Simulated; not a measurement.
# FeH2O2: which magnetic order is lowest, part 2 of 2

A self-consistent run ends on one state, which hangs on the start. Several orders of FeH2O2 are therefore started and their energies compared.

Plane-wave spin-polarised DFT; first run at LDA with U = 3.6 eV on Fe d; each input names its own settings.

So far, largest site moment (μB): step 2 (run 1 (ferro +)) 3.46; step 3 (order 2, typed as antiferro q=(0,1/2,1/2) +−) 3.45; step 4 (order 3, typed as antiferro q=(0,0,1/2) +−) 3.46.

In doubt: couplings from runs with rigid moments are approximate, which bears on exchange couplings and what follows from them.

### Step 5. Start 4: antiferro q=(1/2,1/2,1/2) +−

Level of this step: LDA with U = 3.6 eV on Fe d; plane-wave spin-polarised DFT, collinear, default PAW files, self-consistent single point.

The density is converged from the given moments; the state reached depends on that start.

To compare like with like, the orbital state of the lowest run so far is carried over.

The cell is doubled to 10 atoms to hold this order.

This run holds the same structure in another cell (a 3.311 → 6.621 Å, b 3.311 → 5.739 Å, c 9.296 → 5.486 Å, α 94.6 → 63.6°, β 94.6 → 57.6°, γ 59.8 → 29.9°).

File input.yaml:

```yaml
crystal:
  lattice:
    - [5.739176, -3.30172, 0.0]
    - [5.739176, 0.0, 0.0]
    - [2.438748, -1.65086, 4.628226]
  atoms:
    - { symbol: Fe, position: [0.531158, 0.968842, 0.0], spin: 4.0 }
    - { symbol: Fe, position: [0.031158, 0.968842, 0.0], spin: -4.0 }
    - { symbol: H, position: [0.8387235, 0.169044, 0.573] }
    - { symbol: H, position: [0.3387235, 0.169044, 0.573] }
    - { symbol: H, position: [0.9117235, 0.580509, 0.427] }
    - { symbol: H, position: [0.4117235, 0.580509, 0.427] }
    - { symbol: O, position: [0.650782, 0.270053, 0.775646] }
    - { symbol: O, position: [0.150782, 0.270053, 0.775646] }
    - { symbol: O, position: [0.926428, 0.652737, 0.224354] }
    - { symbol: O, position: [0.426428, 0.652737, 0.224354] }
magnetization:
  spin_polarized: true
kpoints:
  mp_grid: { grid: [10, 10, 10] }
hamiltonian:
  xc: lda
  hubbard:
    occupation_matrices:
      a0_more:
        matrix:
          - [0.996, 0.0005, 0.0, 0.0003, 0.0]
          - [0.0005, 0.9969, 0.0, -0.0011, 0.0]
          - [0.0, 0.0, 0.9971, 0.0, 0.001]
          - [0.0003, -0.0011, 0.0, 0.9969, 0.0]
          - [0.0, 0.0, 0.001, 0.0, 0.9969]
      a0_less:
        matrix:
          - [0.9471, -0.1186, 0.0, 0.1302, 0.0]
          - [-0.1186, 0.1097, 0.0, 0.0344, 0.0]
          - [0.0, 0.0, 0.0772, 0.0, -0.0431]
          - [0.1302, 0.0344, 0.0, 0.0924, 0.0]
          - [0.0, 0.0, -0.0431, 0.0, 0.0736]
    sites:
      - { site: 0, l: d, u_eff: 3.6, starting_ns: [{ spin: up, occupation_matrix: a0_more }, { spin: down, occupation_matrix: a0_less }] }
      - { site: 1, l: d, u_eff: 3.6, starting_ns: [{ spin: up, occupation_matrix: a0_less }, { spin: down, occupation_matrix: a0_more }] }
    projectors: ortho-atomic
scf:
  occupations: { method: fermi_dirac, width: 0.02 }
  lower_state_search: "off"
checkpoint:
  write: ground.run
  compress: false
  write_wavefunctions: false
  write_every: 100000
```

Started as:

```
dft run input.yaml --threads 4 --pin off --max-ram 8192MiB --backend cpu --events-out ev --progress --plain --runs-dir out
```

Numbers of over 12 decimals in the logs are rounded to 6 here.

Log:

```text
[...]
Free energy (F): -11119.721518 eV
[...]
Internal energy: -11119.721518 eV  (E = F + TS)
E sigma→0 (E₀):  -11119.721518 eV
Fermi energy:    6.951579 eV
[...]
--- Specified on-site occupations, and those of the state reported ---
  electrons in the specified blocks: 12.5676 specified, 12.5777 found
[...]
Occupation matrices written to <dir>
[key lines of the parts left out:]
SCF converged after 18 iterations
Magnetization: 0.0000 μB (30.0000 up, 30.0000 down)
```

Elapsed: 50 s, on 4 threads of Arm Neoverse V1, shared host; peak memory 1.6 GiB; 3.3 min of CPU time.

The run ends antiferromagnetic, with moments up to 3.45 μB, 0.496 meV an atom below the first run in free energy.

### Step 6. Run 5 (antiferro q=(0,1/2,0) +−)

To compare like with like, the orbital state of the lowest run so far is carried over.

The cell is doubled to 10 atoms to hold this order.

This run holds the same structure in another cell (a 6.621 → 3.311 Å, b 5.739 → 6.621 Å, c 5.486 → 4.648 Å, α 63.6 → 94.6°, β 57.6 → 94.6°, γ 29.9 → 59.8°).

File input.yaml:

```yaml
crystal:
  lattice:
    - [2.869588, -1.65086, 0.0]
    - [5.739176, 3.30172, 0.0]
    - [-0.43084, 0.0, 4.628226]
  atoms:
    - { symbol: Fe, position: [0.031158, 0.484421, 0.0], spin: 4.0 }
    - { symbol: Fe, position: [0.031158, 0.984421, 0.0], spin: -4.0 }
    - { symbol: H, position: [0.419491, 0.084522, 0.573] }
    - { symbol: H, position: [0.419491, 0.584522, 0.573] }
    - { symbol: H, position: [0.830956, 0.2902545, 0.427] }
    - { symbol: H, position: [0.830956, 0.7902545, 0.427] }
    - { symbol: O, position: [0.347263, 0.1350265, 0.775646] }
    - { symbol: O, position: [0.347263, 0.6350265, 0.775646] }
    - { symbol: O, position: [0.729947, 0.3263685, 0.224354] }
    - { symbol: O, position: [0.729947, 0.8263685, 0.224354] }
magnetization:
  spin_polarized: true
kpoints:
  mp_grid: { grid: [10, 5, 8] }
hamiltonian:
  xc: lda
  hubbard:
    occupation_matrices:
      a0_more:
        matrix:
          - [0.9955, 0.0003, 0.0, 0.0001, 0.0]
          - [0.0003, 0.9967, 0.0, -0.0013, 0.0]
          - [0.0, 0.0, 0.9966, 0.0, 0.0012]
          - [0.0001, -0.0013, 0.0, 0.9967, 0.0]
          - [0.0, 0.0, 0.0012, 0.0, 0.9969]
      a0_less:
        matrix:
          - [0.9341, -0.1425, 0.0, 0.154, 0.0]
          - [-0.1425, 0.1174, 0.0, 0.0274, 0.0]
          - [0.0, 0.0, 0.078, 0.0, -0.043]
          - [0.154, 0.0274, 0.0, 0.1015, 0.0]
          - [0.0, 0.0, -0.043, 0.0, 0.0738]
    sites:
      - { site: 0, l: d, u_eff: 3.6, starting_ns: [{ spin: up, occupation_matrix: a0_more }, { spin: down, occupation_matrix: a0_less }] }
      - { site: 1, l: d, u_eff: 3.6, starting_ns: [{ spin: up, occupation_matrix: a0_less }, { spin: down, occupation_matrix: a0_more }] }
    projectors: ortho-atomic
scf:
  occupations: { method: fermi_dirac, width: 0.02 }
  lower_state_search: "off"
checkpoint:
  write: ground.run
  compress: false
  write_wavefunctions: false
  write_every: 100000
```

Log:

```text
[...]
Crystal: 10 atoms, lattice volume = 87.701 Å³
Basis set: ecut = 420 eV, 1703 PW (Γ)
Bands: 44, of which v1, the nominal top of the filled ones, is band 30 counted from 1 (29 counted from 0)
Symmetry: 1 space group operations
[...]
k-points: 202 of 400 (time reversal used)
[...]
Starting moments: Σ|m| = 8 μB on 2 of 10 sites
[...]
Free energy (F): -11119.715814 eV
[...]
Internal energy: -11119.715814 eV  (E = F + TS)
E sigma→0 (E₀):  -11119.715814 eV
Fermi energy:    6.952925 eV
[...]
--- Specified on-site occupations, and those of the state reported ---
  electrons in the specified blocks: 12.5744 specified, 12.5755 found
[...]
Occupation matrices written to <dir>
[key lines of the parts left out:]
SCF converged after 21 iterations
Magnetization: 0.0000 μB (30.0000 up, 30.0000 down)
```

Elapsed: 91 s, on 4 threads; peak memory 1.4 GiB.

The run ends antiferromagnetic, with moments up to 3.45 μB, 0.0746 meV an atom above the first run in free energy.

### Step 7. Start 6: antiferro q=(0,0,1/2) +−

The same order again, its shells started from the orbital state of the lowest run.

input.yaml, the sections that differ from step 6:

```yaml
crystal:
  lattice:
    - [2.869588, -1.65086, 0.0]
    - [2.869588, 1.65086, 0.0]
    - [-0.86168, 0.0, 9.256452]
  atoms:
    - { symbol: Fe, position: [0.031158, 0.968842, 0.0], spin: 4.0 }
    - { symbol: Fe, position: [0.031158, 0.968842, 0.5], spin: -4.0 }
    - { symbol: H, position: [0.419491, 0.169044, 0.2865] }
    - { symbol: H, position: [0.419491, 0.169044, 0.7865] }
    - { symbol: H, position: [0.830956, 0.580509, 0.2135] }
    - { symbol: H, position: [0.830956, 0.580509, 0.7135] }
    - { symbol: O, position: [0.347263, 0.270053, 0.387823] }
    - { symbol: O, position: [0.347263, 0.270053, 0.887823] }
    - { symbol: O, position: [0.729947, 0.652737, 0.112177] }
    - { symbol: O, position: [0.729947, 0.652737, 0.612177] }
kpoints:
  mp_grid: { grid: [10, 10, 4] }
# magnetization, hamiltonian, scf, checkpoint: as in step 6
```

Log:

```text
[...]
Crystal: 10 atoms, lattice volume = 87.701 Å³
Basis set: ecut = 420 eV, 1737 PW (Γ)
Bands: 44, of which v1, the nominal top of the filled ones, is band 30 counted from 1 (29 counted from 0)
Symmetry: 2 space group operations
[...]
k-points: 117 of 400 (time reversal used)
[...]
Starting moments: Σ|m| = 8 μB on 2 of 10 sites
[...]
Free energy (F): -11119.719557 eV
[...]
Internal energy: -11119.719557 eV  (E = F + TS)
E sigma→0 (E₀):  -11119.719557 eV
Fermi energy:    6.956490 eV
[...]
--- Specified on-site occupations, and those of the state reported ---
  electrons in the specified blocks: 12.5744 specified, 12.5720 found
[...]
Occupation matrices written to <dir>
[key lines of the parts left out:]
SCF converged after 21 iterations
Magnetization: 0.0000 μB (30.0000 up, 30.0000 down)
```

It took 26 s on 4 threads; peak memory 0.85 GiB.

The run ends antiferromagnetic, with moments up to 3.46 μB, 0.300 meV an atom below the first run in free energy.

It ends on the same state as the earlier run of this order.

### Step 8. Order 7, typed as ferro +

The same order again, its shells started from the orbital state of the lowest run.

File input.yaml:

```yaml
crystal:
  lattice:
    - [2.869588, -1.65086, 0.0]
    - [2.869588, 1.65086, 0.0]
    - [-0.43084, 0.0, 4.628226]
  atoms:
    - { symbol: Fe, position: [0.031158, 0.968842, 0.0], spin: 4.0 }
    - { symbol: H, position: [0.419491, 0.169044, 0.573] }
    - { symbol: H, position: [0.830956, 0.580509, 0.427] }
    - { symbol: O, position: [0.347263, 0.270053, 0.775646] }
    - { symbol: O, position: [0.729947, 0.652737, 0.224354] }
magnetization:
  spin_polarized: true
kpoints:
  mp_grid: { grid: [10, 10, 8] }
hamiltonian:
  xc: lda
  hubbard:
    occupation_matrices:
      a0_more:
        matrix:
          - [0.9955, 0.0003, 0.0, 0.0001, 0.0]
          - [0.0003, 0.9967, 0.0, -0.0013, 0.0]
          - [0.0, 0.0, 0.9966, 0.0, 0.0012]
          - [0.0001, -0.0013, 0.0, 0.9967, 0.0]
          - [0.0, 0.0, 0.0012, 0.0, 0.9969]
      a0_less:
        matrix:
          - [0.9341, -0.1425, 0.0, 0.154, 0.0]
          - [-0.1425, 0.1174, 0.0, 0.0274, 0.0]
          - [0.0, 0.0, 0.078, 0.0, -0.043]
          - [0.154, 0.0274, 0.0, 0.1015, 0.0]
          - [0.0, 0.0, -0.043, 0.0, 0.0738]
    sites:
      - { site: 0, l: d, u_eff: 3.6, starting_ns: [{ spin: up, occupation_matrix: a0_more }, { spin: down, occupation_matrix: a0_less }] }
    projectors: ortho-atomic
scf:
  occupations: { method: fermi_dirac, width: 0.02 }
  lower_state_search: "off"
checkpoint:
  write: ground.run
  compress: false
  write_wavefunctions: false
  write_every: 100000
```

Log:

```text
[...]
Crystal: 5 atoms, lattice volume = 43.850 Å³
Basis set: ecut = 420 eV, 857 PW (Γ)
Bands: 22, of which v1, the nominal top of the filled ones, is band 15 counted from 1 (14 counted from 0)
Symmetry: 2 space group operations
[...]
k-points: 227 of 800 (time reversal used)
[...]
Starting moments: Σ|m| = 4 μB on 1 of 5 sites
[...]
Free energy (F): -5559.858280 eV
[...]
Internal energy: -5559.858280 eV  (E = F + TS)
E sigma→0 (E₀):  -5559.858280 eV
Fermi energy:    6.871850 eV
[...]
--- Specified on-site occupations, and those of the state reported ---
  electrons in the specified blocks: 6.2872 specified, 6.2856 found
[...]
Occupation matrices written to <dir>
[key lines of the parts left out:]
SCF converged after 17 iterations
Magnetization: 4.0000 μB (17.0000 up, 13.0000 down)
```

Run time: 19 s. Hardware: 4 threads; peak memory 0.7 GiB.

The run ends ferromagnetic, with moments up to 3.46 μB.

It ends on the same state as the earlier run of this order.

### Step 9. Run 8 (antiferro q=(0,1/2,1/2) +−)

An open shell under U can end in several orbital states, so this order is run again from the occupation matrices of the lowest run so far.

File input.yaml:

```yaml
crystal:
  lattice:
    - [2.869588, -1.65086, 0.0]
    - [5.739176, 3.30172, 0.0]
    - [2.438748, 1.65086, 4.628226]
  atoms:
    - { symbol: Fe, position: [0.031158, 0.484421, 0.0], spin: 4.0 }
    - { symbol: Fe, position: [0.031158, 0.984421, 0.0], spin: -4.0 }
    - { symbol: H, position: [0.419491, 0.798022, 0.573] }
    - { symbol: H, position: [0.419491, 0.298022, 0.573] }
    - { symbol: H, position: [0.830956, 0.0767545, 0.427] }
    - { symbol: H, position: [0.830956, 0.5767545, 0.427] }
    - { symbol: O, position: [0.347263, 0.7472035, 0.775646] }
    - { symbol: O, position: [0.347263, 0.2472035, 0.775646] }
    - { symbol: O, position: [0.729947, 0.2141915, 0.224354] }
    - { symbol: O, position: [0.729947, 0.7141915, 0.224354] }
magnetization:
  spin_polarized: true
kpoints:
  mp_grid: { grid: [10, 6, 7] }
hamiltonian:
  xc: lda
  hubbard:
    occupation_matrices:
      a0_more:
        matrix:
          - [0.9955, 0.0003, 0.0, 0.0001, 0.0]
          - [0.0003, 0.9967, 0.0, -0.0013, 0.0]
          - [0.0, 0.0, 0.9966, 0.0, 0.0012]
          - [0.0001, -0.0013, 0.0, 0.9967, 0.0]
          - [0.0, 0.0, 0.0012, 0.0, 0.9969]
      a0_less:
        matrix:
          - [0.9341, -0.1425, 0.0, 0.154, 0.0]
          - [-0.1425, 0.1174, 0.0, 0.0274, 0.0]
          - [0.0, 0.0, 0.078, 0.0, -0.043]
          - [0.154, 0.0274, 0.0, 0.1015, 0.0]
          - [0.0, 0.0, -0.043, 0.0, 0.0738]
    sites:
      - { site: 0, l: d, u_eff: 3.6, starting_ns: [{ spin: up, occupation_matrix: a0_more }, { spin: down, occupation_matrix: a0_less }] }
      - { site: 1, l: d, u_eff: 3.6, starting_ns: [{ spin: up, occupation_matrix: a0_less }, { spin: down, occupation_matrix: a0_more }] }
    projectors: ortho-atomic
scf:
  occupations: { method: fermi_dirac, width: 0.02 }
  lower_state_search: "off"
checkpoint:
  write: ground.run
  compress: false
  write_wavefunctions: false
  write_every: 100000
```

Log:

```text
[...]
Crystal: 10 atoms, lattice volume = 87.701 Å³
Basis set: ecut = 420 eV, 1699 PW (Γ)
Bands: 44, of which v1, the nominal top of the filled ones, is band 30 counted from 1 (29 counted from 0)
Symmetry: 1 space group operations
[...]
k-points: 212 of 420 (time reversal used)
[...]
Starting moments: Σ|m| = 8 μB on 2 of 10 sites
[...]
Free energy (F): -11119.714433 eV
[...]
Internal energy: -11119.714433 eV  (E = F + TS)
E sigma→0 (E₀):  -11119.714433 eV
Fermi energy:    6.951431 eV
[...]
--- Specified on-site occupations, and those of the state reported ---
  electrons in the specified blocks: 12.5744 specified, 12.5751 found
[...]
Occupation matrices written to <dir>
[key lines of the parts left out:]
SCF converged after 23 iterations
Magnetization: 0.0000 μB (30.0000 up, 30.0000 down)
```

It took 1.7 min on 4 threads; peak memory 1.5 GiB; 6.6 min of CPU time.

The run ends antiferromagnetic, with moments up to 3.45 μB, 0.213 meV an atom above the first run in free energy.

It ends on the same state as the earlier run of this order.

### Step 10. Ranking

Lowest of the starts tried; no proof of the ground state. Ranking, by row:

```
                 typed order        final state  order kept  energy over the lowest (meV an atom)  energy (meV a magnetic atom)  largest moment (μB)  net moment (μB a cell)  atoms
antiferro q=(1/2,1/2,1/2) +-  antiferromagnetic         yes                                     0                             0                3.447                       0     10
    antiferro q=(0,0,1/2) +-  antiferromagnetic         yes                                 0.196                         0.981                3.457                       0     10
                     ferro +      ferromagnetic         yes                                 0.496                         2.479                3.457                       4      5
    antiferro q=(0,1/2,0) +-  antiferromagnetic         yes                                  0.57                         2.852                3.448                       0     10
  antiferro q=(0,1/2,1/2) +-  antiferromagnetic         yes                                 0.708                         3.542                3.449                       0     10
```

### Step 11. Do the couplings give these energies?

Couplings from a run on the lowest state (rigid moments), the nearest shells, then any above a tenth of the largest J:

```
 pair  distance (Å)  mean J (meV)  range within the shell (meV)
Fe–Fe          3.30        -0.165                             0
Fe–Fe          3.31         -1.25                             0
Fe–Fe          4.65       -0.0309                             0
Fe–Fe          5.49       -0.0140                             0
Fe–Fe          5.70        -0.108                             0
Fe–Fe          5.72       -0.0065                             0
Fe–Fe          5.74       -0.0164                             0
Fe–Fe          5.92      -0.00369                             0
Fe–Fe          6.62        -0.155                             0
```

With E = −Σ J e·e over ordered pairs, summed pair by pair out to 11.94 Å, the orders cost (meV a magnetic atom):

```
                 typed order  self-consistent  from the couplings
antiferro q=(1/2,1/2,1/2) +-              0.0                 0.0
    antiferro q=(0,0,1/2) +-              1.0                 9.0
                     ferro +              2.5                11.4
    antiferro q=(0,1/2,0) +-              2.9                 3.9
  antiferro q=(0,1/2,1/2) +-              3.5                 4.9
```

### Step 12. Results

| Quantity | Value |
| --- | --- |
| lowest state found | antiferromagnetic (typed antiferro q=(1/2,1/2,1/2) +−) |
| largest site moment in that state | 3.45 μB |
| net moment a cell in that state | 0 μB |
| next state | antiferromagnetic, 0.981 meV a magnetic atom higher |

Of the runs that finished, the antiferromagnetic state from the start «antiferro q=(1/2,1/2,1/2) +−» lies lowest, with moments up to 3.45 μB, 0.98 meV a magnetic atom below the next, another antiferromagnetic state. The two lowest states lie so close that the mesh, the functional or spin–orbit coupling could swap them. The moments on Fe change by no more than 1 % between the orders, so they keep their size. A coupling run on the lowest state with moments reads a negative rotation (-0.80 meV a cell at q = (0.15, 0.00, 0.08) of its cell, a point of a coarse mesh), so another order, collinear or not, may lie lower; for orders in the ranking the self-consistent energies outweigh this reading. The couplings rank the orders otherwise than the self-consistent runs; why was not tested.

**Limits.** The k meshes of the cells are not all equivalent, which blurs small differences. Only 5 distinct collinear end states were compared; further patterns, canted and longer-period orders are not in the ranking. The cell is a computed entry of a database, at its computed volume; whether it is the phase that this substance takes at low temperature was not checked, so the results belong to this structure alone. The program's own search for lower states was off in the run that this rests on.

[Logs and program files are shortened in this print: banners, set-up blocks, solver, clock and traceback lines can be left out without a mark of their own.]

[Logs are printed without paths, hosts, clocks, repeated set-up lines and the standing remarks that a program may print on its own settings, such as how far it seeks lower states.]

[Hosts, paths, dates, database ids (printed as entryN), source tags and the programs' standing remarks are cut or masked in the printed files.]

[Where a cell is said to come from a database of computed structures, the database is the Materials Project.]
